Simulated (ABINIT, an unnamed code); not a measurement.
**Converging GW for MgF2 (Sellaite) in ABINIT**

Wanted: a converged G0W0 gap of MgF2 (Sellaite), or an estimate of the limit.

Method: PBE and many-body steps on it, plane waves, in ABINIT 10.8.3.

### 1. The starting structure

The structure is tetragonal, space group P4_2/mnm (No. 136). Conventional cell: a = 4.625 Å, b = 4.625 Å, c = 3.052 Å, α = 90.00°, β = 90.00°, γ = 90.00°. Nearest to Mg lie 6 F at 1.98 to 2.00 Å. F has 3 Mg at 1.98 to 2.00 Å nearest. Farther neighbours and most contacts between anions are not listed.

The cell and positions come from the Crystallography Open Database and are kept as given unless a step says otherwise.

### 2. Empty states on the mesh, 4×4×4 mesh, 226 bands

This step: ABINIT 10.8.3; DFT, PBE, plane waves, norm-conserving pseudopotentials.

The sums over transitions need many empty states on a uniform mesh; this step solves for them.

Contents of run.abi:

```
acell 3*1.0 Angstrom
rprim 
  4.625000000000 0.000000000000 0.000000000000
  0.000000000000 4.625000000000 0.000000000000
  0.000000000000 0.000000000000 3.052000000000
ntypat 2
znucl 12 9
natom 6
typat 1 1 2 2 2 2
xred 
  0.000000000000 0.000000000000 0.000000000000
  0.500000000000 0.500000000000 0.500000000000
  0.303000000000 0.303000000000 0.000000000000
  0.197000000000 0.803000000000 0.500000000000
  0.697000000000 0.697000000000 0.000000000000
  0.803000000000 0.197000000000 0.500000000000
pp_dirpath "pseudos"
pseudos "Mg.upf, F.upf"
ecut 38
ngkpt 4 4 4
nshiftk 1
shiftk 0 0 0
kptopt 1
chksymbreak 0
irdden 1
istwfk *1
nband 226
prtvol 0
optdriver 6
gwr_task "HDIAGO"
paral_kgb 0
occopt 1
indata_prefix "in"
outdata_prefix "out"
tmpdata_prefix "tmp"
```

Command:

```bash
$ OMP_NUM_THREADS=1 mpirun -n 4 abinit run.abi > log
```

Log:

```text
.Version 10.8.3 of ABINIT. v10.8.2 released Aug 2026.

 Symmetries : space group P4_2/m n m (#136); Bravais tP (primitive tetrag.)
[... echo of the input left out ...]
== DATASET  1 ==================================================================
-   mpi_nproc: 4, omp_nthreads: 1 (-1 if OMP is not activated)

--- !DatasetInfo
iteration_state: {dtset: 1, }
dimensions: {natom: 6, nkpt: 18, mband: 226, nsppol: 1, nspinor: 1, nspden: 1, mpw: 4960, }
cutoff_energies: {ecut:  38.0, pawecutdg:  -1.0, }
[...]
Direct band gap semiconductor
 Fundamental gap:     7.151 (eV)
   VBM:     0.068 (eV) at k: [ 0.0000E+00,  0.0000E+00,  0.0000E+00]
   CBM:     7.219 (eV) at k: [ 0.0000E+00,  0.0000E+00,  0.0000E+00]
 Direct gap:         7.151 (eV) at k: [ 0.0000E+00,  0.0000E+00,  0.0000E+00]

== END DATASET(S) ==============================================================
================================================================================

 -outvars: echo values of variables after computation  --------
           etotal      0.0000000000E+00
            nband         226
             nkpt          18
          spgroup         136
 [... the other variables as echoed above ...]

 Calculation completed.
```

Elapsed: 6.3 min, on 4 MPI ranks of Arm Neoverse V1, shared host; peak memory 5.5 GiB.

This step gave:

- gap: 7.151 eV
- k of the valence top: 0, 0, 0
- k of the conduction bottom: 0, 0, 0
- least direct gap: 7.151 eV
- k points computed: 18
- lowest point of the top converged band, above the valence top: 113.2804 eV

On this mesh the gap is 7.151 eV.

The density comes from a self-consistent run that is not shown.

### 3. Screening, 4×4×4 mesh, 48 bands, screening to 76.2 eV

The RPA dielectric matrix is built and inverted for each q.

This step: RPA screening on PBE, plane waves, norm-conserving pseudopotentials.

Changes to run.abi since step 2:

```diff
@@ -24,10 +24,11 @@
 chksymbreak 0
-irdden 1
 istwfk *1
-nband 226
-prtvol 0
-optdriver 6
-gwr_task "HDIAGO"
-paral_kgb 0
 occopt 1
+irdwfk 1
+optdriver 3
+nband 48
+ecuteps 2.8
+inclvkb 2
+awtr 1
+symchi 1
 indata_prefix "in"
```

Log:

```text
.Version 10.8.3 of ABINIT. v10.8.2 released Aug 2026.

 Symmetries : space group P4_2/m n m (#136); Bravais tP (primitive tetrag.)
[... echo of the input left out ...]
== DATASET  1 ==================================================================
-   mpi_nproc: 4, omp_nthreads: 1 (-1 if OMP is not activated)

--- !DatasetInfo
iteration_state: {dtset: 1, }
dimensions: {natom: 6, nkpt: 18, mband: 48, nsppol: 1, nspinor: 1, nspden: 1, mpw: 4960, }
cutoff_energies: {ecut:  38.0, pawecutdg:  -1.0, }
electrons: {nelect:   4.80000000E+01, charge:   0.00000000E+00, occopt:   1.00000000E+00, tsmear:   1.00000000E-02, }

 SCREENING: Calculation of the susceptibility and dielectric matrices

 Based on a program developped by R.W. Godby, V. Olevano, G. Onida, and L. Reining.
 Incorporated in ABINIT by V. Olevano, G.-M. Rignanese, and M. Torrent.
.Using double precision arithmetic ; gwpc =  8

[... cell and pseudopotentials left out ...]
--------------------------------------------------------------------------------

 ==== K-mesh for the wavefunctions ====
 Number of points in the irreducible wedge :    18
[... list of points left out ...]
 Together with 16 symmetry operations and time-reversal symmetry
 yields    64 points in the full Brillouin Zone.

 ==== Q-mesh for the screening function ====
 Number of points in the irreducible wedge :    18
[... list of points left out ...]
 Together with 16 symmetry operations and time-reversal symmetry
 yields    64 points in the full Brillouin Zone.

 setmesh: FFT mesh size selected  =    32x   32x   24
          total number of points  =        24576

 vcoul_init : cutoff-mode = AUXILIARY_FUNCTION
 q-points for optical limit:   1
     1)      0.000010    0.000020    0.000030

- screening: taking advantage of time-reversal symmetry
- Maximum band index for partially occupied states nbvw = 24
- Remaining bands to be divided among processors   nbcw = 24
- Number of bands treated by each node ~6

 Number of electrons calculated from density =   48.0000; Expected =   48.0000
 average of density, n =  0.108952
 r_s =    1.2988
 omega_plasma =   31.8401 [eV]

 calculating chi0 at frequencies [eV] :
  1    0.000000E+00    0.000000E+00
  2    0.000000E+00    3.184006E+01

--------------------------------------------------------------------------------
  q-point number  1        q = ( 0.000000, 0.000000, 0.000000) [r.l.u.]
--------------------------------------------------------------------------------
[... chi0 elements left out ...]
 For q-point:  0.000010 0.000020 0.000030
  dielectric constant =   1.8861
  dielectric constant without local fields =   1.9290

  Average fulfillment of the sum rule on Im[epsilon] for q-point    1 :     17.55  [%]
[... wings left out ...]
  q-point number  2        q = ( 0.250000, 0.000000, 0.000000) [r.l.u.]
--------------------------------------------------------------------------------
[... chi0 elements left out ...]
  Average fulfillment of the sum rule on Im[epsilon] for q-point    2 :     27.82  [%]

 [... 16 further q-points ...]
```

It took 53 s on 4 MPI ranks; peak memory 1.3 GiB.

This step gave:

| Quantity | Value |
| --- | --- |
| ε∞ with local fields, on this mesh, along the program's q direction | 1.886 |
| the same without local fields | 1.929 |
| plasma frequency | 31.84 eV |
| plane waves in the screening matrix | 97 |

Local fields lower ε∞ by 2 %. On a Γ-centred mesh this coarse the value itself is usually too large, while a short band sum pulls it down.

### 4. 48 bands, 76.2 eV

The self-energy is evaluated for the states that the input lists, and the levels follow from it, in one-shot runs by the linearised quasiparticle equation.

This step: G0W0 on PBE, plane waves, norm-conserving pseudopotentials.

Changes to run.abi since step 3:

```diff
@@ -27,8 +27,15 @@
 irdwfk 1
-optdriver 3
+optdriver 4
 nband 48
+gwcalctyp 0
+ecutsigx 38
+symsigma 1
+nkptgw 1
+kptgw 
+  0.0000000000 0.0000000000 0.0000000000
+bdgw 
+  22 27
 ecuteps 2.8
-inclvkb 2
-awtr 1
-symchi 1
+irdscr 1
+ppmodel 1
 indata_prefix "in"
```

Log:

```text
.Version 10.8.3 of ABINIT. v10.8.2 released Aug 2026.

 Symmetries : space group P4_2/m n m (#136); Bravais tP (primitive tetrag.)
[... echo of the input left out ...]
== DATASET  1 ==================================================================
-   mpi_nproc: 4, omp_nthreads: 1 (-1 if OMP is not activated)

--- !DatasetInfo
iteration_state: {dtset: 1, }
dimensions: {natom: 6, nkpt: 18, mband: 48, nsppol: 1, nspinor: 1, nspden: 1, mpw: 4960, }
cutoff_energies: {ecut:  38.0, pawecutdg:  -1.0, }
electrons: {nelect:   4.80000000E+01, charge:   0.00000000E+00, occopt:   1.00000000E+00, tsmear:   1.00000000E-02, }

 SIGMA: Calculation of the GW corrections

 Based on a program developped by R.W. Godby, V. Olevano, G. Onida, and L. Reining.
 Incorporated in ABINIT by V. Olevano, G.-M. Rignanese, and M. Torrent.
.Using double precision arithmetic ; gwpc =  8

[... cell and pseudopotentials left out ...]
--------------------------------------------------------------------------------

 ==== K-mesh for the wavefunctions ====
 Number of points in the irreducible wedge :    18
[... list of points left out ...]
 Together with 16 symmetry operations and time-reversal symmetry
 yields    64 points in the full Brillouin Zone.

 ==== Q-mesh for screening function ====
 Number of points in the irreducible wedge :    18
[... list of points left out ...]
 Together with 16 symmetry operations and time-reversal symmetry
 yields    64 points in the full Brillouin Zone.

 vcoul_init : cutoff-mode = AUXILIARY_FUNCTION
 q-points for optical limit:   1
     1)      0.000010    0.000020    0.000030
 setmesh: FFT mesh size selected  =    50x   50x   36
          total number of points  =        90000

 Number of electrons calculated from density =   48.0000; Expected =   48.0000
 average of density, n =  0.108952
 r_s =    1.2988
 omega_plasma =   31.8401 [eV]

 === KS Band Gaps ===
  >>>> For spin  1
   Minimum direct gap =   7.1515 [eV], located at k-point      :   0.0000  0.0000  0.0000
   Fundamental gap    =   7.1515 [eV], Top of valence bands at :   0.0000  0.0000  0.0000
                                       Bottom of conduction at :   0.0000  0.0000  0.0000
 SIGMA fundamental parameters:
 PLASMON POLE MODEL  1
 number of plane-waves for SigmaX                 4905
 number of plane-waves for SigmaC and W             97
 number of plane-waves for wavefunctions          4905
 number of bands                                    48
 number of independent spin polarizations            1
 number of spinorial components                      1
 number of k-points in IBZ                          18
 number of q-points in IBZ                          18
 number of symmetry operations                      16
 number of k-points in BZ                           64
 number of q-points in BZ                           64
 number of frequencies for dSigma/dE                 9
 frequency step for dSigma/dE [eV]                0.25
 number of omega for Sigma on real axis              0
 max omega for Sigma on real axis  [eV]           0.00
 zcut for avoiding poles [eV]                     0.10

 EPSILON^-1 parameters (SCR file):
 dimension of the eps^-1 matrix on file             97
 dimension of the eps^-1 matrix used                97
 number of plane-waves for wavefunctions          4905
 number of bands                                    48
 number of q-points in IBZ                          18
 number of frequencies                               2
 number of real frequencies                          1
 number of imag frequencies                          1

 matrix elements of self-energy operator (all in [eV])

 Perturbative Calculation

--- !SelfEnergy_ee
iteration_state: {dtset: 1, }
kpoint     : [   0.000,    0.000,    0.000, ]
spin       : 1
KS_gap     :    7.151
QP_gap     :   11.742
Delta_QP_KS:    4.590
data: !SigmaeeData |
     Band     E0 <VxcDFT>   SigX SigC(E0)      Z dSigC/dE  Sig(E)    E-E0       E
       22  -0.260 -23.179 -30.856   4.634   0.836  -0.195 -25.724  -2.545  -2.805
       23  -0.260 -23.179 -30.856   4.634   0.836  -0.195 -25.724  -2.545  -2.805
       24   0.068 -23.230 -31.033   4.720   0.835  -0.197 -25.805  -2.576  -2.508
       25   7.219 -11.043  -6.580  -2.235   0.904  -0.106  -9.028   2.015   9.234
       26  12.373 -10.209  -5.029  -2.412   0.902  -0.109  -7.713   2.496  14.869
       27  12.373 -10.209  -5.029  -2.412   0.902  -0.109  -7.713   2.496  14.869

== END DATASET(S) ==============================================================
================================================================================

 -outvars: echo values of variables after computation  --------
           etotal      0.0000000000E+00
            nband          48
             nkpt          18
          spgroup         136
 [... the other variables as echoed above ...]

 Calculation completed.
```

The job ended after 4.2 s (4 MPI ranks; peak memory 1.1 GiB; 17 s of CPU time).

This step gave:

```yaml
g0w0_gap_on_the_points_computed: 11.74 eV
starting_gap_on_the_mesh: 7.151 eV
k_of_the_valence_top: 0, 0, 0
k_of_the_conduction_bottom: 0, 0, 0
z_at_the_valence_top: 0.835
z_at_the_conduction_bottom: 0.904
least_direct_g0w0_gap_on_the_computed_points: 11.74 eV
```

The gap on the mesh goes from 7.15 eV to 11.74 eV, a correction of +4.59 eV.

### 5. Screening, 4×4×4 mesh, 103 bands, screening to 141.5 eV

This step: RPA screening on PBE, plane waves, norm-conserving pseudopotentials.

Changes to run.abi since step 4:

```diff
@@ -27,15 +27,8 @@
 irdwfk 1
-optdriver 4
-nband 48
-gwcalctyp 0
-ecutsigx 38
-symsigma 1
-nkptgw 1
-kptgw 
-  0.0000000000 0.0000000000 0.0000000000
-bdgw 
-  22 27
-ecuteps 2.8
-irdscr 1
-ppmodel 1
+optdriver 3
+nband 103
+ecuteps 5.2
+inclvkb 2
+awtr 1
+symchi 1
 indata_prefix "in"
```

Log:

```text
.Version 10.8.3 of ABINIT. v10.8.2 released Aug 2026.

 Symmetries : space group P4_2/m n m (#136); Bravais tP (primitive tetrag.)
[... echo of the input left out ...]
== DATASET  1 ==================================================================
-   mpi_nproc: 4, omp_nthreads: 1 (-1 if OMP is not activated)

--- !DatasetInfo
iteration_state: {dtset: 1, }
dimensions: {natom: 6, nkpt: 18, mband: 103, nsppol: 1, nspinor: 1, nspden: 1, mpw: 4960, }
cutoff_energies: {ecut:  38.0, pawecutdg:  -1.0, }
electrons: {nelect:   4.80000000E+01, charge:   0.00000000E+00, occopt:   1.00000000E+00, tsmear:   1.00000000E-02, }

 SCREENING: Calculation of the susceptibility and dielectric matrices

 Based on a program developped by R.W. Godby, V. Olevano, G. Onida, and L. Reining.
 Incorporated in ABINIT by V. Olevano, G.-M. Rignanese, and M. Torrent.
.Using double precision arithmetic ; gwpc =  8

[... cell and pseudopotentials left out ...]
--------------------------------------------------------------------------------

 ==== K-mesh for the wavefunctions ====
 Number of points in the irreducible wedge :    18
[... list of points left out ...]
 Together with 16 symmetry operations and time-reversal symmetry
 yields    64 points in the full Brillouin Zone.

 ==== Q-mesh for the screening function ====
 Number of points in the irreducible wedge :    18
[... list of points left out ...]
 Together with 16 symmetry operations and time-reversal symmetry
 yields    64 points in the full Brillouin Zone.

 setmesh: FFT mesh size selected  =    36x   36x   24
          total number of points  =        31104

 vcoul_init : cutoff-mode = AUXILIARY_FUNCTION
 q-points for optical limit:   1
     1)      0.000010    0.000020    0.000030

- screening: taking advantage of time-reversal symmetry
- Maximum band index for partially occupied states nbvw = 24
- Remaining bands to be divided among processors   nbcw = 79
- Number of bands treated by each node ~19

 Number of electrons calculated from density =   48.0000; Expected =   48.0000
 average of density, n =  0.108952
 r_s =    1.2988
 omega_plasma =   31.8401 [eV]

 calculating chi0 at frequencies [eV] :
  1    0.000000E+00    0.000000E+00
  2    0.000000E+00    3.184006E+01

--------------------------------------------------------------------------------
  q-point number  1        q = ( 0.000000, 0.000000, 0.000000) [r.l.u.]
--------------------------------------------------------------------------------
[... chi0 elements left out ...]
 For q-point:  0.000010 0.000020 0.000030
  dielectric constant =   1.9413
  dielectric constant without local fields =   2.0348

  Average fulfillment of the sum rule on Im[epsilon] for q-point    1 :     41.63  [%]
[... wings left out ...]
  q-point number  2        q = ( 0.250000, 0.000000, 0.000000) [r.l.u.]
--------------------------------------------------------------------------------
[... chi0 elements left out ...]
  Average fulfillment of the sum rule on Im[epsilon] for q-point    2 :     52.95  [%]

 [... 16 further q-points ...]
```

Elapsed: 3.3 min, on 4 MPI ranks; peak memory 2.1 GiB.

This step gave:

* ε∞ with local fields, on this mesh, along the program's q direction: 1.941
* the same without local fields: 2.035
* plasma frequency: 31.84 eV
* plane waves in the screening matrix: 257

(Part 1 of 2 ends here.)

[Paths, hosts, dates, memory and timing lines, banners, echoed tables and standing remarks are left out of the program output.]

[Logs are printed without paths, hosts, clocks, repeated set-up lines and the standing remarks that a program may print on its own settings, such as how far it seeks lower states.]

[Runs of the session that timed out or met a known fault of the program may be left out.]

[Hosts, paths, dates, database ids (printed as entryN), source tags and the programs' standing remarks are cut or masked in the printed files.]

[G0W0 gaps are taken among the corrected bands and points alone; a level outside them can change the order at an edge.]

[Where the unnamed code stands beside ABINIT at settings called matched, ABINIT's density can come from a denser mesh and the files from another edition; pairs whose starting gaps differed by over 0.03 eV were left out, so agreement reads better than it is.]
